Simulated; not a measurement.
Computed results, one entry a study.

Rb2S5 (P2_12_12_1) as a reference phase. The structure is orthorhombic, space group P2_12_12_1 (No. 19). The conventional cell has a = 6.471 Å, b = 6.751 Å, c = 18.330 Å, α = 90.00°, β = 90.00°, γ = 90.00°. Nearest to Rb lie 10 S at 3.31 to 4.04 Å and 1 Rb at 4.10 Å. Nearest to Rb lie 12 S at 3.34 to 4.24 Å and 3 Rb at 4.02 to 4.10 Å. Nearest to S lie 1 S at 2.06 Å and 5 Rb at 3.31 to 3.50 Å. Nearest to S lie 2 S at 2.06 to 2.09 Å and 4 Rb at 3.42 to 3.63 Å. S has 1 S at 2.05 Å and 5 Rb at 3.34 to 3.65 Å nearest. S has 2 S at 2.05 to 2.08 Å and 4 Rb at 3.34 to 4.18 Å nearest. Farther neighbours and most contacts between anions are not listed. The calculation used plane-wave PAW DFT, PBEsol; relaxation of a reference phase for chemical potentials; PAW set soft_1, with cutoff 420 eV, 4×4×2 k-mesh, smearing width 0.01 eV, PAW set soft 1. The formation energy from Rb (bcc) and S (Pnnm) is -0.633 eV/atom, the volume per atom, start and end is 29.98 and 28.60 Å³ and the cell vectors at the end, lengths are 6.471, 6.751, 18.330 Å. It took 1 run, 5.2 min in all on 4 threads of Arm Neoverse V1, shared host (the runs of this entry). The cell shrank by 4.6 % in volume. From the first step to the last the energy fell by 0.082 eV, across changes of basis, and the largest move was 0.07 Å (S12 and 3 other atoms alike).

[Hosts, paths, dates, database ids (printed as entryN), source tags and the programs' standing remarks are cut or masked in the printed files.]
